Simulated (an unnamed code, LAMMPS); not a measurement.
## A frame of amorphous poly(dimethylsilane) (as short chains C8Si3H24) from 500 K (105 atoms) under strain

Aim: relax a frame of amorphous poly(dimethylsilane) (as short chains C8Si3H24) from 500 K (105 atoms), then change its volume and shape to read moduli from the stress.

Program: the unnamed code. Level of theory: Kohn-Sham DFT, PBE+D3(BJ), PAW (set soft_2), plane waves. Results are calculated unless marked as measured.

## (1) Set-up

The cell holds 105 atoms: 24 C, 9 Si and 72 H. Its edges and angles: a = 10.712 Å, b = 10.712 Å, c = 10.712 Å, α = 90.0°, β = 90.0°, γ = 90.0°. 3 poly(dimethylsilane) chains of 3 units with methyl end groups placed at random, at 0.829 g/cm³; overlaps pushed apart, then 20 ps at 800 K with MMFF94 bonds, angles, torsions, charges and radii (Halgren, J. Comput. Chem. 17, 490 (1996)) in harmonic and 12-6 forms. Snapshot after 30 ps at 500 K and fixed volume.

Limits known from the start: The network of contacts between molecules at the start is that of the classical potential that made the cell, and needn't be the one that DFT or experiment would give. Only the Γ point is sampled.

## (2) Single point at the start

A single point comes first, to see the forces before anything moves.

input.yaml

```yaml
crystal:
  lattice:
    - [10.71177, 0.0, 0.0]
    - [0.0, 10.71177, 0.0]
    - [0.0, 0.0, 10.71177]
  atoms:
    - { symbol: C, position: [0.95241, 0.219, 0.41499] }
    - { symbol: Si, position: [0.06667, 0.09678, 0.47164] }
    - { symbol: C, position: [0.01527, 0.02778, 0.61916] }
    - { symbol: C, position: [0.23048, 0.13441, 0.46504] }
    - { symbol: Si, position: [0.03007, 0.93268, 0.33625] }
    - { symbol: C, position: [0.99619, 0.00293, 0.17408] }
    - { symbol: C, position: [0.15621, 0.81104, 0.32312] }
    - { symbol: Si, position: [0.84654, 0.8203, 0.37911] }
    - { symbol: C, position: [0.88595, 0.68388, 0.29191] }
    - { symbol: C, position: [0.71161, 0.89656, 0.29943] }
    - { symbol: C, position: [0.83417, 0.76664, 0.54349] }
    - { symbol: H, position: [0.905, 0.27156, 0.49185] }
    - { symbol: H, position: [0.98558, 0.28684, 0.34634] }
    - { symbol: H, position: [0.88544, 0.16344, 0.36961] }
    - { symbol: H, position: [0.01831, 0.09497, 0.70596] }
    - { symbol: H, position: [0.06661, 0.93242, 0.63793] }
    - { symbol: H, position: [0.91361, 0.01071, 0.61071] }
    - { symbol: H, position: [0.27099, 0.13696, 0.37411] }
    - { symbol: H, position: [0.2504, 0.22574, 0.51073] }
    - { symbol: H, position: [0.28866, 0.05925, 0.52397] }
    - { symbol: H, position: [0.97771, 0.94145, 0.08557] }
    - { symbol: H, position: [0.08461, 0.05009, 0.14793] }
    - { symbol: H, position: [0.91646, 0.07126, 0.17644] }
    - { symbol: H, position: [0.17868, 0.79023, 0.22563] }
    - { symbol: H, position: [0.23271, 0.85543, 0.36647] }
    - { symbol: H, position: [0.12536, 0.73273, 0.38027] }
    - { symbol: H, position: [0.81992, 0.67839, 0.21468] }
    - { symbol: H, position: [0.86686, 0.59302, 0.34367] }
    - { symbol: H, position: [0.97502, 0.67161, 0.23908] }
    - { symbol: H, position: [0.6511, 0.8241, 0.2547] }
    - { symbol: H, position: [0.7408, 0.96109, 0.22532] }
    - { symbol: H, position: [0.6555, 0.94158, 0.37251] }
    - { symbol: H, position: [0.91263, 0.7277, 0.58358] }
    - { symbol: H, position: [0.80267, 0.83622, 0.60365] }
    - { symbol: H, position: [0.7724, 0.68714, 0.55826] }
    - { symbol: C, position: [0.50697, 0.6967, 0.81103] }
    - { symbol: Si, position: [0.34594, 0.73675, 0.85589] }
    - { symbol: C, position: [0.31291, 0.72292, 0.01926] }
    - { symbol: C, position: [0.31816, 0.88752, 0.78183] }
    - { symbol: Si, position: [0.22236, 0.58362, 0.75429] }
    - { symbol: C, position: [0.18235, 0.63768, 0.59899] }
    - { symbol: C, position: [0.2974, 0.42824, 0.72891] }
    - { symbol: Si, position: [0.03387, 0.56773, 0.86142] }
    - { symbol: C, position: [0.971, 0.72295, 0.86139] }
    - { symbol: C, position: [0.04245, 0.51529, 0.02693] }
    - { symbol: C, position: [0.94064, 0.4524, 0.78163] }
    - { symbol: H, position: [0.54143, 0.60842, 0.82987] }
    - { symbol: H, position: [0.52714, 0.7066, 0.70947] }
    - { symbol: H, position: [0.58675, 0.75247, 0.85941] }
    - { symbol: H, position: [0.32349, 0.6328, 0.07208] }
    - { symbol: H, position: [0.22219, 0.77014, 0.0319] }
    - { symbol: H, position: [0.37989, 0.76566, 0.08189] }
    - { symbol: H, position: [0.35086, 0.89453, 0.67484] }
    - { symbol: H, position: [0.35503, 0.96514, 0.84077] }
    - { symbol: H, position: [0.21517, 0.89387, 0.78261] }
    - { symbol: H, position: [0.17836, 0.55704, 0.52668] }
    - { symbol: H, position: [0.26166, 0.70361, 0.56718] }
    - { symbol: H, position: [0.11917, 0.70929, 0.59078] }
    - { symbol: H, position: [0.39031, 0.45183, 0.69956] }
    - { symbol: H, position: [0.26046, 0.35599, 0.66127] }
    - { symbol: H, position: [0.32304, 0.3781, 0.80935] }
    - { symbol: H, position: [0.01213, 0.7839, 0.92712] }
    - { symbol: H, position: [0.87819, 0.70684, 0.89401] }
    - { symbol: H, position: [0.96284, 0.76907, 0.77132] }
    - { symbol: H, position: [0.9587, 0.53626, 0.08447] }
    - { symbol: H, position: [0.06129, 0.42022, 0.02507] }
    - { symbol: H, position: [0.11717, 0.57478, 0.07343] }
    - { symbol: H, position: [0.85524, 0.41364, 0.82922] }
    - { symbol: H, position: [0.88678, 0.49013, 0.70031] }
    - { symbol: H, position: [0.98696, 0.36651, 0.74541] }
    - { symbol: C, position: [0.56267, 0.50909, 0.41396] }
    - { symbol: Si, position: [0.4685, 0.38298, 0.36047] }
    - { symbol: C, position: [0.50958, 0.24595, 0.44379] }
    - { symbol: C, position: [0.31304, 0.40714, 0.3277] }
    - { symbol: Si, position: [0.55388, 0.3379, 0.16225] }
    - { symbol: C, position: [0.56371, 0.49628, 0.0845] }
    - { symbol: C, position: [0.71554, 0.28143, 0.18557] }
    - { symbol: Si, position: [0.47666, 0.18429, 0.0528] }
    [... 21 atom lines left out ...]
    - { symbol: H, position: [0.65267, 0.25265, 0.92403] }
    - { symbol: H, position: [0.50955, 0.31091, 0.85986] }
    - { symbol: H, position: [0.55995, 0.14825, 0.85493] }
    - { symbol: H, position: [0.62967, 0.04659, 0.07311] }
    - { symbol: H, position: [0.51377, 0.01114, 0.2028] }
    - { symbol: H, position: [0.48824, 0.95834, 0.03328] }
kpoints:
  mp_grid: { grid: [1, 1, 1] }
hamiltonian:
  xc: pbe
  dispersion: d3bj
scf:
  occupations: { method: fixed }
output:
  forces: true
```

Started as:

```bash
> dft run input.yaml --threads 4 --pin off --max-ram 8192MiB --backend cpu --events-out ev --progress --plain --runs-dir out
```

Numbers of over 12 decimals in the logs are rounded to 6 here.

Output:

```text
[...]
Pseudopotentials: kind: paw
Pseudopotential: C, paw, valence charge 4, recommended cutoff 420 eV (normal), C.paw
Pseudopotential: Si, paw, valence charge 4, recommended cutoff 420 eV (normal), Si.paw
Pseudopotential: H, paw, valence charge 1, recommended cutoff 420 eV (normal), H.paw
[... 5 lines on functional and potentials left out ...]
Crystal: 105 atoms, lattice volume = 1229.090 Å³
Basis set: ecut = 420 eV, 23871 PW (Γ), exchange–correlation on 144×144×144 points (8 copies of the dense FFT grid, shifted against one another)
Bands: 207, of which v1, the nominal top of the filled ones, is band 102 counted from 1 (101 counted from 0)
Symmetry: 1 space group operations
Space group: P1 (ITA 1), of the structure as read, at distance tolerance 1.1e-4 Å
k-points: 1
[... 7 lines on functional and potentials left out ...]
Initial density: superposition of atomic densities (neutral atoms: chi_scale 0, normalization atom), corrected by the library's trained network
Initial wavefunctions: pseudopotential atomic-orbital guess
[...]
SCF iter   1: F=—  HF=-12905.650393 eV  |F-HF|=—  |Δ(HF+E_count)|=         —  Δρ=3.61e-3  dr2=2.85e-1  ethr=1.77e-3  ⟨swp⟩=5.0  Hψ=683  notcnv=0  defer=103
preconditioner: auto → Resta (q_TF=auto, 2.023 Å⁻¹)  ε∞=2.2  [insulator: Δε(μ)=3.024 eV  Ē_g=13.774 eV  n_scr=170 (ndim 8)  ℏωp=15.1 eV  f_vac=0.235  ε∞_Penn≈2.2]
SCF iter   2: F=—  HF=-12905.622552 eV  |F-HF|=—  |Δ(HF+E_count)|=   2.78e-2  Δρ=1.53e-3  dr2=4.27e-2  ethr=1.40e-4  ⟨swp⟩=3.0  Hψ=297  notcnv=0  defer=103
SCF iter   3: F=—  HF=-12905.634517 eV  |F-HF|=—  |Δ(HF+E_count)|=   1.20e-2  Δρ=5.40e-4  dr2=7.56e-3  ethr=2.09e-5  ⟨swp⟩=4.0  Hψ=212  notcnv=0  defer=24
automatic band count: iteration 3 solves 128 bands in place of 207: the levels show a gap, and the empty bands left out lie too high to hold charge; the band table lists the bands solved (type scf.n_extra_bands for more)
SCF iter   4: F=—  HF=-12905.638290 eV  |F-HF|=—  |Δ(HF+E_count)|=   3.77e-3  Δρ=1.64e-4  dr2=5.98e-4  ethr=3.71e-6  ⟨swp⟩=2.0  Hψ=180  notcnv=0  defer=24
SCF iter   5: F=—  HF=-12905.638358 eV  |F-HF|=—  |Δ(HF+E_count)|=   6.84e-5  Δρ=6.21e-5  dr2=6.83e-5  ethr=2.93e-7  ⟨swp⟩=2.0  Hψ=203  notcnv=0  defer=24
SCF iter   6: F=—  HF=-12905.639166 eV  |F-HF|=—  |Δ(HF+E_count)|=   8.08e-4  Δρ=1.79e-5  dr2=5.61e-6  ethr=3.35e-8  ⟨swp⟩=2.0  Hψ=225  notcnv=0  defer=24
SCF iter   7: F=—  HF=-12905.639164 eV  |F-HF|=—  |Δ(HF+E_count)|=   1.99e-6  Δρ=6.74e-6  dr2=8.02e-7  ethr=2.75e-9  ⟨swp⟩=2.0  Hψ=206  notcnv=0  defer=24
SCF iter   8: F=-12905.639164 eV  HF=-12905.639164 eV  |F-HF|=2.70e-8  |Δ(HF+E_count)|=   2.61e-7  Δρ=1.64e-6  dr2=5.51e-8  ethr=4.90e-11  ⟨swp⟩=3.0  Hψ=536  notcnv=0
SCF 1 converged in 8 iterations: F = -12905.639164 eV  dr2 = 5.51e-8
[...]
SCF converged after 8 iterations
Free energy (F): -12905.639164 eV
Harris-Foulkes:  -12905.639164 eV  (|F-HF|=2.70e-8)
Internal energy: -12905.639164 eV  (E = F + TS)
E sigma→0 (E₀):  -12905.639164 eV
Fermi energy:    -0.108278 eV
--- Per-component energies (eV) ---
[...]
Σ components = -12905.639164   (vs F -12905.639164, Δ=0.00e0)
--- Forces (eV/Å), atoms counted from 1 ---
  atom   1  C      0.75748304     1.07980395     1.43743915
  atom   2  Si    -0.99628372    -0.34353820    -1.16978907
  atom   3  C      0.00227259    -0.28468023     2.65691223
  atom   4  C      2.17596512    -0.52140751     2.69115807
[...]
atom 105  H      0.62627318     0.51849918     0.98520992
  max |Σ_I F_I| component: 4.93e-5 eV/Å
```

Elapsed: 4 s, on 4 threads of Arm Neoverse V2, shared host; peak memory 1 GiB; 14 s of CPU time.

The column dr2 measures how far the density is from self-consistency, as an energy; F and HF (Harris–Foulkes) agree once it is small.

The r.m.s. force at the start is 1.2 eV/Å.

## (3) Cell and atoms relaxed

Cell and atoms are freed together, to release stress as well as forces.

input.yaml

```yaml
crystal:
  lattice:
    - [10.71177, 0.0, 0.0]
    - [0.0, 10.71177, 0.0]
    - [0.0, 0.0, 10.71177]
  atoms:
    [... the 105 atom lines of step 2 ...]
kpoints:
  mp_grid: { grid: [1, 1, 1] }
hamiltonian:
  xc: pbe
  dispersion: d3bj
scf:
  occupations: { method: fixed }
output:
  forces: true
relax:
  f_tol: 0.05
  max_steps: 150
  cell: {}
```

Output:

```text
[...]
Crystal: 105 atoms, lattice volume = 1229.090 Å³
Basis set: ecut = 420 eV, 23871 PW (Γ), exchange–correlation on 144×144×144 points (8 copies of the dense FFT grid, shifted against one another)
Bands: 207, of which v1, the nominal top of the filled ones, is band 102 counted from 1 (101 counted from 0)
Symmetry: 1 space group operations
[...]
k-points: 1
[...]
SCF iter   1: F=—  HF=-12905.650393 eV  |F-HF|=—  |Δ(HF+E_count)|=         —  Δρ=3.61e-3  dr2=2.85e-1  ethr=1.77e-3  ⟨swp⟩=5.0  Hψ=683  notcnv=0  defer=103
[...]
SCF iter   8: F=-12905.639164 eV  HF=-12905.639164 eV  |F-HF|=2.70e-8  |Δ(HF+E_count)|=   2.61e-7  Δρ=1.64e-6  dr2=5.52e-8  ethr=4.90e-11  ⟨swp⟩=3.0  Hψ=536  notcnv=0
SCF 1 converged in 8 iterations: F = -12905.639164 eV  dr2 = 5.52e-8
[...]
relax step   1: F+E_penalty+E_count = -12905.63916377 eV  Δ(F+E_penalty+E_count) = +0.000e0 eV  max|allowed force component| = 3.647e0 eV/Å  Δτ_max = 0.0000 Å  P = +3.294 GPa  Ω = 1229.090 Å³  (8 SCF iters, dr2 threshold 1.00e-7 eV, accepted)
[... from here on, the SCF cycles and remarks between the steps are left out ...]
relax step   2: F+E_penalty+E_count = -12912.12076816 eV  Δ(F+E_penalty+E_count) = -6.482e0 eV  max|allowed force component| = 1.640e0 eV/Å  Δτ_max = 0.1940 Å  P = +0.775 GPa  Ω = 1284.912 Å³  energy of the carried Pulay correction = -8.672e-2 eV  (7 SCF iters, dr2 threshold 1.05e-5 eV, accepted)
relax step   3: F+E_penalty+E_count = -12913.21038956 eV  Δ(F+E_penalty+E_count) = -1.090e0 eV  max|allowed force component| = 6.568e-1 eV/Å  Δτ_max = 0.1938 Å  P = -0.180 GPa  Ω = 1308.223 Å³  energy of the carried Pulay correction = -1.218e-1 eV  (7 SCF iters, dr2 threshold 1.05e-5 eV, accepted)
relax step   4: F+E_penalty+E_count = -12913.58782072 eV  Δ(F+E_penalty+E_count) = -3.774e-1 eV  max|allowed force component| = 2.287e-1 eV/Å  Δτ_max = 0.2000 Å  P = -0.108 GPa  Ω = 1278.097 Å³  energy of the carried Pulay correction = -7.634e-2 eV  (6 SCF iters, dr2 threshold 1.05e-5 eV, accepted)
relax step   5: F+E_penalty+E_count = -12913.75367778 eV  Δ(F+E_penalty+E_count) = -1.659e-1 eV  max|allowed force component| = 6.066e-1 eV/Å  Δτ_max = 0.1924 Å  P = -0.458 GPa  Ω = 1252.322 Å³  energy of the carried Pulay correction = -3.656e-2 eV  (7 SCF iters, dr2 threshold 3.27e-6 eV, accepted)
relax step   6: F+E_penalty+E_count = -12913.93235156 eV  Δ(F+E_penalty+E_count) = -1.787e-1 eV  max|allowed force component| = 2.591e-1 eV/Å  Δτ_max = 0.2000 Å  P = -0.109 GPa  Ω = 1227.836 Å³  energy of the carried Pulay correction = +1.994e-3 eV  (6 SCF iters, dr2 threshold 1.05e-5 eV, accepted)
relax step   7: F+E_penalty+E_count = -12914.00267216 eV  Δ(F+E_penalty+E_count) = -7.032e-2 eV  max|allowed force component| = 4.151e-1 eV/Å  Δτ_max = 0.1920 Å  P = -0.285 GPa  Ω = 1218.854 Å³  energy of the carried Pulay correction = +1.633e-2 eV  (6 SCF iters, dr2 threshold 4.19e-6 eV, accepted)
relax step   8: F+E_penalty+E_count = -12914.09025057 eV  Δ(F+E_penalty+E_count) = -8.758e-2 eV  max|allowed force component| = 2.595e-2 eV/Å  Δτ_max = 0.2000 Å  P = -0.018 GPa  Ω = 1213.668 Å³  energy of the carried Pulay correction = +2.466e-2 eV  (6 SCF iters, dr2 threshold 1.05e-5 eV, accepted)
relax step   9: F+E_penalty+E_count = -12914.04000345 eV  Δ(F+E_penalty+E_count) = +5.025e-2 eV  max|allowed force component| = 9.601e-1 eV/Å  Δτ_max = 0.1972 Å  P = -0.445 GPa  Ω = 1202.654 Å³  energy of the carried Pulay correction = +4.245e-2 eV  (10 SCF iters, rejected (line search))
relax step  10: F+E_penalty+E_count = -12914.11097217 eV  Δ(F+E_penalty+E_count) = -2.072e-2 eV  max|allowed force component| = 7.098e-2 eV/Å  Δτ_max = 0.0744 Å  P = +0.012 GPa  Ω = 1211.137 Å³  energy of the carried Pulay correction = +2.873e-2 eV  (9 SCF iters, accepted)
relax step  11: F+E_penalty+E_count = -12914.13511884 eV  Δ(F+E_penalty+E_count) = -2.415e-2 eV  max|allowed force component| = 1.341e-1 eV/Å  Δτ_max = 0.0978 Å  P = -0.070 GPa  Ω = 1205.555 Å³  energy of the carried Pulay correction = +3.775e-2 eV  (7 SCF iters, dr2 threshold 3.15e-7 eV, accepted)
relax step  12: F+E_penalty+E_count = -12914.14883383 eV  Δ(F+E_penalty+E_count) = -1.371e-2 eV  max|allowed force component| = 1.519e-1 eV/Å  Δτ_max = 0.0812 Å  P = -0.103 GPa  Ω = 1201.154 Å³  energy of the carried Pulay correction = +4.489e-2 eV  (6 SCF iters, dr2 threshold 1.12e-6 eV, accepted)
relax step  13: F+E_penalty+E_count = -12914.15915666 eV  Δ(F+E_penalty+E_count) = -1.032e-2 eV  max|allowed force component| = 4.501e-2 eV/Å  Δτ_max = 0.0454 Å  P = -0.038 GPa  Ω = 1198.788 Å³  energy of the carried Pulay correction = +4.874e-2 eV  (6 SCF iters, dr2 threshold 1.44e-6 eV, accepted)
relax step  14: F+E_penalty+E_count = -12914.17056272 eV  Δ(F+E_penalty+E_count) = -1.141e-2 eV  max|allowed force component| = 5.726e-2 eV/Å  Δτ_max = 0.0829 Å  P = -0.022 GPa  Ω = 1194.745 Å³  energy of the carried Pulay correction = +5.534e-2 eV  (9 SCF iters, accepted)
relax step  15: F+E_penalty+E_count = -12914.17481581 eV  Δ(F+E_penalty+E_count) = -4.253e-3 eV  max|allowed force component| = 6.356e-2 eV/Å  Δτ_max = 0.0650 Å  P = -0.003 GPa  Ω = 1193.206 Å³  energy of the carried Pulay correction = +5.785e-2 eV  (7 SCF iters, dr2 threshold 2.05e-7 eV, accepted)
relax step  16: F+E_penalty+E_count = -12914.17581976 eV  Δ(F+E_penalty+E_count) = -1.004e-3 eV  max|allowed force component| = 4.948e-2 eV/Å  Δτ_max = 0.0250 Å  P = +0.016 GPa  Ω = 1193.834 Å³  energy of the carried Pulay correction = +5.683e-2 eV  (6 SCF iters, dr2 threshold 2.53e-7 eV, accepted)
relax step  17: F+E_penalty+E_count = -12914.17722676 eV  Δ(F+E_penalty+E_count) = -1.407e-3 eV  max|allowed force component| = 4.409e-2 eV/Å  Δτ_max = 0.0392 Å  P = -0.012 GPa  Ω = 1193.784 Å³  energy of the carried Pulay correction = +5.691e-2 eV  (9 SCF iters, accepted)
relax step  18: F+E_penalty+E_count = -12914.16114215 eV  Δ(F+E_penalty+E_count) = +1.608e-2 eV  max|allowed force component| = 4.616e-2 eV/Å  Δτ_max = 0.0000 Å  P = -0.041 GPa  Ω = 1193.784 Å³  stress off target by 1.01e-1 GPa  SCF on the basis re-selected at this cell (its energy is not comparable with the rows above)  (6 SCF iters)
relax step  19: F+E_penalty+E_count = -12914.16821881 eV  Δ(F+E_penalty+E_count) = -7.077e-3 eV  max|allowed force component| = 7.061e-3 eV/Å  Δτ_max = 0.0459 Å  P = -0.013 GPa  Ω = 1191.172 Å³  energy of the carried Pulay correction = +3.834e-3 eV  (7 SCF iters, dr2 threshold 2.57e-8 eV, accepted)
relax step  20: F+E_penalty+E_count = -12914.17852019 eV  Δ(F+E_penalty+E_count) = -1.030e-2 eV  max|allowed force component| = 2.300e-2 eV/Å  Δτ_max = 0.0286 Å  P = +0.006 GPa  Ω = 1186.264 Å³  energy of the carried Pulay correction = +1.113e-2 eV  (8 SCF iters, dr2 threshold 7.93e-9 eV, accepted)
relax step  21: F+E_penalty+E_count = -12914.16899752 eV  Δ(F+E_penalty+E_count) = +9.523e-3 eV  max|allowed force component| = 2.293e-2 eV/Å  Δτ_max = 0.0000 Å  P = +0.000 GPa  Ω = 1186.264 Å³  stress off target by 3.67e-2 GPa  SCF on the basis re-selected at this cell (its energy is not comparable with the rows above)  (5 SCF iters)
[...]
SCF converged after 5 iterations
Free energy (F): -12914.168998 eV
[...]
Internal energy: -12914.168998 eV  (E = F + TS)
E sigma→0 (E₀):  -12914.168998 eV
Fermi energy:    -0.987381 eV
[...]
Σ components = -12914.168998   (vs F -12914.168998, Δ=0.00e0)
--- Forces (eV/Å), atoms counted from 1 ---
  atom   1  C      0.00734132    -0.00369261     0.00234988
  atom   2  Si     0.00574658    -0.00077810    -0.00392382
  atom   3  C      0.00225446     0.00457942    -0.00512034
  atom   4  C     -0.01036448     0.00412364     0.00348354
[...]
atom 105  H      0.00132910    -0.00034193    -0.00042158
  max |Σ_I F_I| component: 3.30e-6 eV/Å
--- Stress (GPa, compression-positive) ---
       -0.006403       0.010609       0.026762
        0.010609      -0.011610      -0.012913
        0.026762      -0.012913       0.019237
  P = ⅓ Tr σ = 0.0004 GPa (0.004 kbar)
--- Relaxed structure (19 steps of the walk, 18 accepted, 2 SCFs on fresh bases) ---
  F+E_penalty+E_count = -12914.16899752 eV   max|allowed force component| = 2.293e-2 eV/Å   (the final SCF, on the basis selected at the relaxed cell)
  cell:  # Å, volume = 1186.2642 Å³
    - [10.484415, 0.079110, 0.355796]
    - [0.079110, 10.480886, -0.216514]
    - [0.355796, -0.216514, 10.812686]
  atoms:
    - { symbol: C, position: [0.976120, 0.256047, 0.450682] }
    - { symbol: Si, position: [0.044898, 0.096859, 0.492339] }
    - { symbol: C, position: [-0.026993, 0.055520, 0.650601] }
    - { symbol: C, position: [0.223198, 0.111274, 0.500930] }
[...]
- { symbol: H, position: [0.530493, 0.959692, -0.010505] }
```

The job ended after 74 s (4 threads; peak memory 1 GiB).

The relaxation converged after 19 steps, with a largest force component of 0.023 eV/Å.

(Continued in part 2 of 3.)

[Logs are printed without paths, hosts, clocks, repeated set-up lines and the standing remarks that a program may print on its own settings, such as how far it seeks lower states.]

[Hosts, paths, dates, database ids (printed as entryN), source tags and the programs' standing remarks are cut or masked in the printed files.]

[The MMFF94 radii named for the starting cell were scaled by 0.96; in molecules described by MMFF94, hydrogen bound to N, O or S took a small fixed 12-6 site in their place.]
